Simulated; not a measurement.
## EuH2O2 (model structure): convergence and level of theory in optics

How far do the settings move the optical read-outs of EuH2O2 (model structure)? The cell was made here by substitution or stacking, whether or not such a phase is known.

Method: DFT, PBE+U, plane-wave PAW, default files, scalar-relativistic, independent-particle optical response without local fields.

Most raw output is cut from this account.

## 1. Starting point

The cell holds 5 atoms: 1 Eu, 2 O and 2 H. Its edges and angles: a = 3.781 Å, b = 3.781 Å, c = 32.668 Å, α = 90.0°, β = 90.0°, γ = 120.0°. All Ca replaced by Eu in a single layer of CaH2O2. Vacuum lies along c. The height across the vacuum is the one that the program set for its solve, not the one typed.

Structure file:

```cif
data_structure
_symmetry_space_group_name_H-M 'P 1'
_symmetry_Int_Tables_number 1
_cell_length_a 3.7811
_cell_length_b 3.7811
_cell_length_c 32.6679
_cell_angle_alpha 90.000
_cell_angle_beta 90.000
_cell_angle_gamma 120.000
_cell_volume 404.46
loop_
_atom_site_label
_atom_site_type_symbol
_atom_site_fract_x
_atom_site_fract_y
_atom_site_fract_z
_atom_site_occupancy
Eu1 Eu 0.66667 0.33333 0.30931 1
O2 O 0.00000 0.00000 0.34638 1
O3 O 0.33333 0.66667 0.27223 1
H4 H 0.00000 0.00000 0.37717 1
H5 H 0.33333 0.66667 0.24144 1
```

## 2. Relaxation

Spectra hang on bond lengths, so the cell is first brought to its minimum.

This step: DFT, PBE+U, plane-wave PAW, default files, scalar-relativistic, relaxation.

Input file input.yaml:

```yaml
crystal:
  lattice:
    - [3.78106, 0.0, 0.0]
    - [-1.89053, 3.27449401, 0.0]
    - [0.0, 0.0, 20.208727]
  atoms:
    - { symbol: Eu, position: [0.66666667, 0.33333333, 0.5], spin: 7.0 }
    - { symbol: O, position: [0.0, 0.0, 0.5599339] }
    - { symbol: O, position: [0.33333333, 0.66666667, 0.4400661] }
    - { symbol: H, position: [0.0, 0.0, 0.60970386] }
    - { symbol: H, position: [0.33333333, 0.66666667, 0.39029614] }
  periodic: [true, true, false]
magnetization:
  spin_polarized: true
kpoints:
  mp_grid: { grid: [8, 8, 1] }
scf:
  occupations: { method: fermi_dirac, width: 0.05 }
hamiltonian:
  xc: pbe
  pseudopotentials: { kind: paw }
  hubbard: [{ species: Eu, l: f, u_eff: 6 }]
output:
  forces: true
  stress: true
relax:
  f_tol: 0.02
  max_steps: 50
  cell: {}
```

Started as:

```sh
> dft run input.yaml --threads 4 --pin off --max-ram 8192MiB --backend cpu --events-out ev --progress --plain --runs-dir out
```

It took 37 s on 4 threads of Intel Xeon Platinum 8488C (Sapphire Rapids), shared host; peak memory 1 GiB; 2.1 min of CPU time.

With the open boundary the program solves in a cell lengthened to 32.7 Å along the normal; volumes below are of that cell.

The steps of the relaxation:

```
step  energy less that of the first step (eV)  largest force component (eV/Å)  volume (Å³)
   1                                   0.0000                          1.8853       404.46
   2                                  -0.0874                          0.5328       421.72
   3                                  -0.0986                          0.3484       435.19
   4                                  -0.1080                          0.0169       430.06
  5*                                  -0.1281                          0.0194       430.06
   6                                  -0.1274                          0.0274       432.76
   7                                  -0.1269                          0.0101       433.98
  8*                                  -0.1293                          0.0095       433.98
  8*                                  -0.1293                          0.0095       433.98
```

Relaxation steps marked * repeat the geometry before them on a plane-wave basis chosen anew for their cell, so energy and pressure can jump there.

The run keeps the 12 symmetry operations that it works with, so distortions that break them were not tested.

```
cell as run  before  after  change
      a (Å)   3.781  3.917  +3.6 %
      b (Å)   3.781  3.917  +3.6 %
```

The atoms that moved most (Å, along periodic axes as changes of fractional coordinates times the final cell, across vacuum about the mean position):

```
atom     dx     dy      dz  length
  H4  0.000  0.000  -0.057   0.057
  H5  0.000  0.000   0.057   0.057
  O2  0.000  0.000  -0.019   0.019
  O3  0.000  0.000   0.019   0.019
```

The relaxed structure:

```xyz
5
Lattice="3.9166 0.0000 0.0000 -1.9583 3.3919 0.0000 0.0000 0.0000 32.6679" Properties=species:S:1:pos:R:3
Eu    1.9583    1.1306   10.1044
O     0.0000    0.0000   11.2965
O     0.0000    2.2613    8.9122
H     0.0000    0.0000   12.2643
H     0.0000    2.2613    7.9444
```

The relaxation ends with a largest force component of 0.0095 eV/Å.

## 3. Spectrum

With the density converged, the vertical transitions are summed over the zone.

This step: DFT, PBE+U, plane-wave PAW, default files, scalar-relativistic, independent-particle optical response without local fields.

input.yaml, the sections that differ from step 2:

```yaml
crystal:
  lattice:
    - [3.9166177126, 0.0, 0.0]
    - [-1.9583088563, 3.391890436, 0.0]
    - [0.0, 0.0, 19.32]
  atoms:
    - { symbol: Eu, position: [0.6666666667, 0.3333333333, 0.5], spin: 7.0 }
    - { symbol: O, position: [0.0, 0.0, 0.5617052501] }
    - { symbol: O, position: [0.3333333333, 0.6666666667, 0.4382947499] }
    - { symbol: H, position: [0.0, 0.0, 0.6117977587] }
    - { symbol: H, position: [0.3333333333, 0.6666666667, 0.3882022413] }
scf:
  occupations: { method: gaussian, width: 0.02 }
output:
  optics:
    e_range: [0, 15]
    de: 0.05
    sigma: 0.05
    nscf_kmesh: { grid: [12, 12, 1] }
    bands: { spectra_wanted_up_to: 15 }
# magnetization, kpoints, hamiltonian: as in step 2
# relax: removed
```

Wall time 39 s (4 threads); peak memory 1.6 GiB.

Numbers from this step:

- magnetization: 7 μB
- absolute magnetization: 7.100 μB
- site moments: 6.769, -0.01095, -0.01095, 3.14e-4, 3.14e-4 μB
- static polarisability along x: 0.9011 Å
- onset (0.5 % absorbance, or the direct gap if higher): 3.572 eV
- strongest absorbance peak: 11.25 eV
- peak absorbance: 9.597 %
- least direct gap on the mesh: 1.234 eV
- bands summed: 77
- spectra valid up to: 19.65 eV
- program's estimate of the k-sum error in Im epsilon: 0.19 %
- electrons in the f-sum: 15.95

The absorbance of the free sheet, E ∥ x or y has structure finer than the step of the table below, so its rows give means over 0.5 eV, whole bins alone (the curve runs from 0 to 15 eV). Peaks (eV: height): 7.95: 6.20, 10.50: 6.78, 11.25: 9.59, 11.70: 8.51, 12.05: 6.16, 12.80: 4.47, 14.75: 3.82.

Absorbance of the free sheet, E ∥ x or y against photon energy; means over each step:

photon energy (eV), absorbance of the free sheet, E ∥ x or y (%) and a bar from the least value:
```
      0.5       0.00 
      1.0       0.01 
      1.5       0.08 
      2.0       0.07 
      2.5       0.10 
      3.0       0.11 
      3.5       0.42 ##
      4.0       2.03 ########
      4.5       2.20 ########
      5.0       1.84 #######
      5.5       1.64 ######
      6.0       1.49 ######
      6.5       2.29 #########
      7.0       3.61 ##############
      7.5       4.26 ################
      8.0       5.30 ####################
      8.5       3.78 ##############
      9.0       3.26 ############
      9.5       3.71 ##############
     10.0       4.91 ###################
     10.5       5.82 ######################
     11.0       7.85 ##############################
     11.5       7.48 #############################
     12.0       5.48 #####################
     12.5       3.47 #############
     13.0       3.61 ##############
     13.5       3.15 ############
     14.0       2.86 ###########
     14.5       3.19 ############
```

## 4. Line width, 0.3 eV

Only the lines' width or shape changes, not the transitions.

input.yaml: that of step 3 with these lines changed.

```diff
@@ -25,3 +25,3 @@
     de: 0.05
-    sigma: 0.05
+    sigma: 0.3
     nscf_kmesh: { grid: [12, 12, 1] }
```

It took 36 s on 4 threads; peak memory 1.4 GiB; 2.1 min of CPU time.

Numbers from this step:

- static polarisability along x: 0.9027 Å
- onset (0.5 % absorbance, or the direct gap if higher): 3.519 eV
- strongest absorbance peak: 11.20 eV
- peak absorbance: 8.102 %
- bands summed: 81
- spectra valid up to: 19.87 eV
- program's estimate of the k-sum error in Im epsilon: 0.81 %
- electrons in the f-sum: 16.30

The absorbance of the free sheet has structure finer than the step of the table below, so its rows give means over 0.5 eV, whole bins alone (the curve runs from 0 to 15 eV). Peaks (eV: height): base run 7.95: 6.20, 10.50: 6.78, 11.25: 9.59, 11.70: 8.51, 12.05: 6.16, 12.80: 4.47, 14.75: 3.82; line width, 0.3 eV 8.00: 5.14, 11.20: 8.10.

The runs together. The absorbance of the free sheet by photon energy; means over each step:

```
photon energy (eV)  base run (%)  line width, 0.3 eV (%)
               0.5             0                  1.2e-4
               1.0       0.00697                  0.0171
               1.5        0.0808                  0.0666
               2.0        0.0696                  0.0729
               2.5        0.0996                  0.0984
               3.0         0.114                   0.124
               3.5         0.420                   0.527
               4.0          2.03                    1.86
               4.5          2.20                    2.18
               5.0          1.84                    1.88
               5.5          1.64                    1.65
               6.0          1.49                    1.58
               6.5          2.29                    2.31
               7.0          3.61                    3.54
               7.5          4.26                    4.33
               8.0          5.30                    5.00
               8.5          3.78                    3.92
               9.0          3.26                    3.36
               9.5          3.71                    3.83
              10.0          4.91                    4.85
              10.5          5.82                    5.91
              11.0          7.85                    7.55
              11.5          7.48                    7.40
              12.0          5.48                    5.51
              12.5          3.47                    3.80
              13.0          3.61                    3.51
              13.5          3.15                    3.13
              14.0          2.86                    2.93
              14.5          3.19                    3.12
```

The static polarisability hardly moves (0.9011 to 0.9027 Å), the least direct gap stays at 1.23 eV, the onset goes from 3.57 to 3.52 eV and the strongest peak stays at 11.2 eV, at about the same cost.

## 5. Uniaxial strain, x -2.0 %

Deforming the cell changes overlaps and with them gaps and oscillator strengths.

input.yaml: that of step 4 with these lines changed.

```diff
@@ -2,4 +2,4 @@
   lattice:
-    - [3.9166177126, 0.0, 0.0]
-    - [-1.9583088563, 3.391890436, 0.0]
+    - [3.8382853583, 0.0, 0.0]
+    - [-1.9191426792, 3.391890436, 0.0]
     - [0.0, 0.0, 19.32]
@@ -25,3 +25,3 @@
     de: 0.05
-    sigma: 0.3
+    sigma: 0.05
     nscf_kmesh: { grid: [12, 12, 1] }
```

Run time: 70 s. Hardware: 4 threads; peak memory 2.3 GiB.

Read-outs, printed or worked out from the files:

```
absolute magnetization                                : 7.101 μB
site moments                                          : 6.755, -0.01114, -0.01114, 3.54e-4, 3.54e-4 μB
static polarisability along x                         : 0.9232 Å
onset (0.5 % absorbance, or the direct gap if higher) : 3.475 eV
strongest absorbance peak                             : 11.40 eV
peak absorbance                                       : 10.61 %
least direct gap on the mesh                          : 1.126 eV
bands summed                                          : 76
spectra valid up to                                   : 19.38 eV
program's estimate of the k-sum error in Im epsilon   : 0.16 %
electrons in the f-sum                                : 15.97
```

The atoms keep their fractional positions in the strained cell; they aren't relaxed.

The static polarisability goes from 0.901 to 0.923 Å, the least direct gap goes from 1.23 to 1.13 eV, the onset goes from 3.57 to 3.48 eV and the strongest peak goes from 11.2 to 11.4 eV, at 1.8 times the base run's time.

## 6. One more variant

In this try the input is made faulty on purpose, to show what that does.

input.yaml: that of step 5 with these lines changed.

```diff
@@ -2,4 +2,4 @@
   lattice:
-    - [3.8382853583, 0.0, 0.0]
-    - [-1.9191426792, 3.391890436, 0.0]
+    - [3.9166177126, 0.0, 0.0]
+    - [-1.9583088563, 3.391890436, 0.0]
     - [0.0, 0.0, 19.32]
@@ -17,2 +17,3 @@
   occupations: { method: gaussian, width: 0.02 }
+  max_iter: 60
 hamiltonian:
@@ -28 +29,2 @@
     bands: { spectra_wanted_up_to: 15 }
+    CSHIFT: 2000
```

Elapsed: 0.03 s, on 4 threads; peak memory 0.031 GiB.

The run ended with an error.

The program's message: “Error: YAML parse error: error: line 30 column 5: unknown field `CSHIFT`, expected one of e_range, de, sigma, scheme, scissors, drude_damping, nscf_kmesh, kdotp_interpolation, bands, direct_gap_floor, …”

The change that led to it: output.optics.CSHIFT = 2000.

The cure is to go back to the base run's input.

## 7. Scissors of 1 eV

A scissors shift moves all empty bands up rigidly, as a cheap stand-in for the quasiparticle correction.

input.yaml: that of step 6 with these lines changed.

```diff
@@ -17,3 +17,2 @@
   occupations: { method: gaussian, width: 0.02 }
-  max_iter: 60
 hamiltonian:
@@ -27,4 +26,4 @@
     sigma: 0.05
+    scissors: 1.0
     nscf_kmesh: { grid: [12, 12, 1] }
     bands: { spectra_wanted_up_to: 15 }
-    CSHIFT: 2000
```

Elapsed: 43 s, on 4 threads; peak memory 1.5 GiB.

Read-outs, printed or worked out from the files:

```
absolute magnetization                                : 7.100 μB
site moments                                          : 6.769, -0.01095, -0.01095, 3.14e-4, 3.14e-4 μB
static polarisability along x                         : 0.7958 Å
onset (0.5 % absorbance, or the direct gap if higher) : 4.559 eV
strongest absorbance peak                             : 12.25 eV
peak absorbance                                       : 10.36 %
least direct gap on the mesh                          : 2.234 eV
bands summed                                          : 71
spectra valid up to                                   : 19.05 eV
program's estimate of the k-sum error in Im epsilon   : 0.19 %
electrons in the f-sum                                : 15.41
```

The absorbance of the free sheet has structure finer than the step of the table below, so its rows give means over 0.5 eV, whole bins alone (the curve runs from 0 to 15 eV). Peaks (eV: height): base run 7.95: 6.20, 10.50: 6.78, 11.25: 9.59, 11.70: 8.51, 12.05: 6.16, 12.80: 4.47, 14.75: 3.82; scissors of 1 eV 5.20: 3.32, 8.95: 6.92, 11.50: 7.37, 12.25: 10.4, 12.70: 9.16, 13.05: 6.64, 13.80: 4.81.

The runs together. Table of absorbance of the free sheet by photon energy; means over each step:

```
photon energy (eV)  base run (%)  scissors of 1 eV (%)
               0.5             0                     0
               1.0       0.00697                     0
               1.5        0.0808                     0
               2.0        0.0696                0.0126
               2.5        0.0996                 0.137
               3.0         0.114                 0.104
               3.5         0.420                 0.139
               4.0          2.03                 0.151
               4.5          2.20                 0.536
               5.0          1.84                  2.51
               5.5          1.64                  2.67
               6.0          1.49                  2.20
               6.5          2.29                  1.94
               7.0          3.61                  1.73
               7.5          4.26                  2.64
               8.0          5.30                  4.10
               8.5          3.78                  4.80
               9.0          3.26                  5.92
               9.5          3.71                  4.20
              10.0          4.91                  3.61
              10.5          5.82                  4.08
              11.0          7.85                  5.38
              11.5          7.48                  6.33
              12.0          5.48                  8.50
              12.5          3.47                  8.08
              13.0          3.61                  5.91
              13.5          3.15                  3.74
              14.0          2.86                  3.87
              14.5          3.19                  3.38
```

The static polarisability goes from 0.901 to 0.796 Å, the least direct gap goes from 1.23 to 2.23 eV, the onset goes from 3.57 to 4.56 eV and the strongest peak goes from 11.2 to 12.2 eV, at about the same cost.

(Part 1 of 2 ends here.)

[Logs are printed without paths, hosts, clocks, repeated set-up lines and the standing remarks that a program may print on its own settings, such as how far it seeks lower states.]

[Hosts, paths, dates, database ids (printed as entryN), source tags and the programs' standing remarks are cut or masked in the printed files.]
